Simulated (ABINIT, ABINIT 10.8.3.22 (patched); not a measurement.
**Ca2FeH6 (Fm-3m): changed settings of a GW run in ABINIT**

Aim: change inputs of a GW run on Ca2FeH6 (Fm-3m) and see what moves.

Program: ABINIT 10.8.3.22 (patched build). Level of theory: LDA and many-body steps on it, plane waves. Results are calculated unless marked as measured.

This is a report of a sequence of runs, with most program output left out.

## 1. Set-up

The structure is cubic, space group Fm-3m (No. 225). The conventional cell has a = 6.992 Å, b = 6.992 Å, c = 6.992 Å, α = 90.00°, β = 90.00°, γ = 90.00°. Nearest to Ca lie 12 H at 2.48 Å. Nearest to Fe lie 6 H at 1.59 Å. Nearest to H lie 1 Fe at 1.59 Å and 4 H at 2.25 Å and 4 Ca at 2.48 Å. Farther neighbours are not listed.

The cell and positions are those that the Materials Project relaxed with its own functionals (PBE, PBE+U or r2SCAN), kept fixed.

## 2. Screening, 2×2×2 mesh, 49 bands, screening to 87.1 eV

This step: ABINIT 10.8.3.22 (patched build); RPA screening on LDA, plane waves, norm-conserving pseudopotentials.

The RPA dielectric matrix is built and inverted for each q.

Contents of run.abi:

```
acell 3*1.0 Angstrom
rprim 
  0.000000000000 3.496077550000 3.496077550000
  3.496077550000 0.000000000000 3.496077550000
  3.496077550000 3.496077550000 0.000000000000
ntypat 3
znucl 20 26 1
natom 9
typat 1 1 2 3 3 3 3 3 3
xred 
  0.250000000000 0.250000000000 0.250000000000
  0.750000000000 0.750000000000 0.750000000000
  0.000000000000 0.000000000000 0.000000000000
  0.771967350000 0.228032650000 0.228032650000
  0.228032650000 0.771967350000 0.771967350000
  0.228032650000 0.771967350000 0.228032650000
  0.771967350000 0.228032650000 0.771967350000
  0.228032650000 0.228032650000 0.771967350000
  0.771967350000 0.771967350000 0.228032650000
pp_dirpath "pseudos"
pseudos "Ca.upf, Fe.upf, H.upf"
ecut 39
ngkpt 2 2 2
nshiftk 1
shiftk 0 0 0
kptopt 1
chksymbreak 0
istwfk *1
occopt 1
irdwfk 1
optdriver 3
nband 49
ecuteps 3.2
inclvkb 2
awtr 1
symchi 1
indata_prefix "in"
outdata_prefix "out"
tmpdata_prefix "tmp"
```

On the command line:

```
$ abinit run.abi > log
```

Elapsed: 25 s, on 1 MPI rank of Arm Neoverse N1, shared host; peak memory 0.27 GiB.

Numbers from this step:

| Quantity | Value |
| --- | --- |
| ε∞ with local fields, on this mesh, along the program's q direction | 5.038 |
| the same without local fields | 5.878 |
| plasma frequency | 26.03 eV |
| plane waves in the screening matrix | 169 |

Local fields lower ε∞ by 14 %. On a Γ-centred mesh this coarse the value itself is usually too large, while a short band sum pulls it down.

## 3. Base

The self-energy is evaluated for the states that the input lists, and the levels follow from it, in one-shot runs by the linearised quasiparticle equation.

This step: G0W0 on LDA, plane waves, norm-conserving pseudopotentials.

run.abi: that of step 2 with these lines changed.

```diff
@@ -30,8 +30,17 @@
 irdwfk 1
-optdriver 3
+optdriver 4
 nband 49
+gwcalctyp 0
+ecutsigx 39
+symsigma 1
+nkptgw 2
+kptgw 
+  0.5000000000 0.5000000000 0.0000000000
+  0.0000000000 0.0000000000 0.0000000000
+bdgw 
+  20 23
+  19 23
 ecuteps 3.2
-inclvkb 2
-awtr 1
-symchi 1
+irdscr 1
+ppmodel 1
 indata_prefix "in"
```

On the command line:

```
$ abinit run.abi > log
```

It took 12 s on 1 MPI rank; peak memory 0.33 GiB.

Numbers from this step:

| Quantity | Value |
| --- | --- |
| G0W0 gap on the points computed | 2.359 eV |
| starting gap on the mesh | 1.215 eV |
| k of the valence top | 0.5, 0.5, 0 |
| k of the conduction bottom | 0.5, 0.5, 0 |
| Z at the valence top | 0.722 |
| Z at the conduction bottom | 0.768 |
| least direct G0W0 gap on the computed points | 2.359 eV |

The gap on the mesh goes from 1.21 eV to 2.36 eV, a correction of +1.14 eV.

## 4. Fewer bands in the self-energy

run.abi: that of step 3 with these lines changed.

```diff
@@ -31,3 +31,3 @@
 optdriver 4
-nband 49
+nband 41
 gwcalctyp 0
```

On the command line:

```
$ abinit run.abi > log
```

Wall time 11 s (1 MPI rank); peak memory 0.32 GiB.

Numbers from this step:

* G0W0 gap on the points computed: 2.388 eV
* starting gap on the mesh: 1.215 eV
* k of the valence top: 0.5, 0.5, 0
* k of the conduction bottom: 0.5, 0.5, 0
* Z at the valence top: 0.723
* Z at the conduction bottom: 0.771
* least direct G0W0 gap on the computed points: 2.388 eV

## 5. Scissors in G

run.abi: that of step 4 with these lines changed.

```diff
@@ -31,3 +31,3 @@
 optdriver 4
-nband 41
+nband 49
 gwcalctyp 0
@@ -45,2 +45,3 @@
 ppmodel 1
+mbpt_sciss 0.5 eV
 indata_prefix "in"
```

On the command line:

```
$ abinit run.abi > log
```

Wall time 12 s (1 MPI rank); peak memory 0.33 GiB.

Numbers from this step:

| Item | Value |
| --- | --- |
| G0W0 gap on the points computed | 2.437 eV |
| starting gap on the mesh | 1.215 eV |
| k of the valence top | 0.5, 0.5, 0 |
| k of the conduction bottom | 0.5, 0.5, 0 |
| Z at the valence top | 0.723 |
| Z at the conduction bottom | 0.77 |
| least direct G0W0 gap on the computed points | 2.437 eV |

## 6. No symmetry in the self-energy

run.abi: that of step 5 with these lines changed.

```diff
@@ -34,3 +34,3 @@
 ecutsigx 39
-symsigma 1
+symsigma 0
 nkptgw 2
@@ -45,3 +45,2 @@
 ppmodel 1
-mbpt_sciss 0.5 eV
 indata_prefix "in"
```

On the command line:

```
$ abinit run.abi > log
```

Run time: 21 s. Hardware: 1 MPI rank; peak memory 0.33 GiB.

This step gave:

| Item | Value |
| --- | --- |
| G0W0 gap on the points computed | 2.359 eV |
| starting gap on the mesh | 1.215 eV |
| k of the valence top | 0.5, 0.5, 0 |
| k of the conduction bottom | 0.5, 0.5, 0 |
| least direct G0W0 gap on the computed points | 2.359 eV |

Against G0W0 in ABINIT (2×2×2 mesh, 49 bands, screening to 87.1 eV, Godby-Needs plasmon pole), the gap moves by +0.000 eV.

## 7. Smaller part of the screening matrix

run.abi: that of step 6 with these lines changed.

```diff
@@ -34,3 +34,3 @@
 ecutsigx 39
-symsigma 0
+symsigma 1
 nkptgw 2
@@ -42,3 +42,3 @@
   19 23
-ecuteps 3.2
+ecuteps 1.6
 irdscr 1
```

On the command line:

```
$ abinit run.abi > log
```

Run time: 8.6 s. Hardware: 1 MPI rank; peak memory 0.32 GiB.

Numbers from this step:

```
G0W0 gap on the points computed              : 2.955 eV
starting gap on the mesh                     : 1.215 eV
k of the valence top                         : 0.5, 0.5, 0
k of the conduction bottom                   : 0.5, 0.5, 0
Z at the valence top                         : 0.747
Z at the conduction bottom                   : 0.788
least direct G0W0 gap on the computed points : 2.955 eV
```

## 8. More bands than the file holds

run.abi: that of step 7 with these lines changed.

```diff
@@ -31,3 +31,3 @@
 optdriver 4
-nband 49
+nband 147
 gwcalctyp 0
@@ -42,3 +42,3 @@
   19 23
-ecuteps 1.6
+ecuteps 3.2
 irdscr 1
```

On the command line:

```
$ abinit run.abi > log
```

It took 3.2 s on 1 MPI rank; peak memory 0.05 GiB.

The run stopped with an error after 3.2 s.

The program's words: Number of bands stored WFK file is less than required. WFK mband: 53, self-energy nband: 147

The fault put into this input: more bands than the file holds.

## 9. Point off the mesh

run.abi: that of step 8 with these lines changed.

```diff
@@ -31,3 +31,3 @@
 optdriver 4
-nband 147
+nband 49
 gwcalctyp 0
@@ -35,9 +35,7 @@
 symsigma 1
-nkptgw 2
+nkptgw 1
 kptgw 
-  0.5000000000 0.5000000000 0.0000000000
-  0.0000000000 0.0000000000 0.0000000000
+  0.137 0.291 0
 bdgw 
-  20 23
-  19 23
+  21 22
 ecuteps 3.2
```

On the command line:

```
$ abinit run.abi > log
```

It took 3.2 s on 1 MPI rank; peak memory 0.05 GiB.

The run stopped with an error after 3.2 s.

The program's words: k-point [ 1.3700E-01,  2.9100E-01,  0.0000E+00]  not in the list of k points treated in the preparatory SCF run. Change kptgw, or shiftk of previous run.

The fault put into this input: point off the mesh.

## 10. Side by side

Times are wall times on 1 MPI rank of Arm Neoverse N1, shared host, good to a factor of about two. A run's time includes the screening step that it read.

| run | mesh | bands | screening cutoff (eV) | DFT gap (eV) | gap on the mesh (eV) | direct (eV) | ε∞ used | time |
| --- | --- | --- | --- | --- | --- | --- | --- | --- |
| base | 2×2×2 | 49 | 87.1 | 1.215 | 2.359 | 2.359 | 5.04 | 37 s |
| fewer bands in the self-energy | 2×2×2 | 41 | 87.1 | 1.215 | 2.388 | 2.388 | 5.04 | 36 s |
| scissors in G | 2×2×2 | 49 | 87.1 | 1.215 | 2.437 | 2.437 | 5.04 | 37 s |
| no symmetry in the self-energy | 2×2×2 | 49 | 87.1 | 1.215 | 2.359 | 2.359 | 5.04 | 46 s |
| smaller part of the screening matrix | 2×2×2 | 49 | 43.5 | 1.215 | 2.955 | 2.955 | 5.04 | 34 s |

## 11. Summary of results

```
base                                 : 2.359 eV
fewer bands in the self-energy       : 2.388 eV
scissors in G                        : 2.437 eV
no symmetry in the self-energy       : 2.359 eV
smaller part of the screening matrix : 2.955 eV
known limits                         : not at the basis limit; no spin polarisation; d states lean on the start; coarse k mesh
```

**Reading.** Fewer bands in the self-energy: +0.029 eV against base (keys changed: nband). Scissors in G: +0.078 eV against base (keys changed: mbpt_sciss). No symmetry in the self-energy: no change against base (keys changed: symsigma). Smaller part of the screening matrix: +0.596 eV against base (keys changed: ecuteps). Bands and cutoff are finite, so the gap is not at the basis limit. The miss can reach some tenths of an eV and take either sign; the mesh is an error of its own. In the G0W0 runs levels were corrected at 2 k points alone, so a gap called «on the mesh» is the least over those, and an edge elsewhere would be missed. The 2×2×2 mesh is coarse for this cell, which bears on the long-range parts of exchange and screening. The runs have no spin polarisation. For a closed low-spin shell that is the natural state; where a d or f shell is open it is a constraint, and the gap is then not the crystal's own. With d states at the gap, one-shot GW leans hard on its start.

[Paths, hosts, dates, memory and timing lines, banners, echoed tables and standing remarks are left out of the program output.]

[Logs are printed without paths, hosts, clocks, repeated set-up lines and the standing remarks that a program may print on its own settings, such as how far it seeks lower states.]

[Runs of the session that timed out or met a known fault of the program may be left out.]

[Hosts, paths, dates, database ids (printed as entryN), source tags and the programs' standing remarks are cut or masked in the printed files.]

[G0W0 gaps are taken among the corrected bands and points alone; a level outside them can change the order at an edge.]

[Where the unnamed code stands beside ABINIT at settings called matched, ABINIT's density can come from a denser mesh and the files from another edition; pairs whose starting gaps differed by over 0.03 eV were left out, so agreement reads better than it is.]
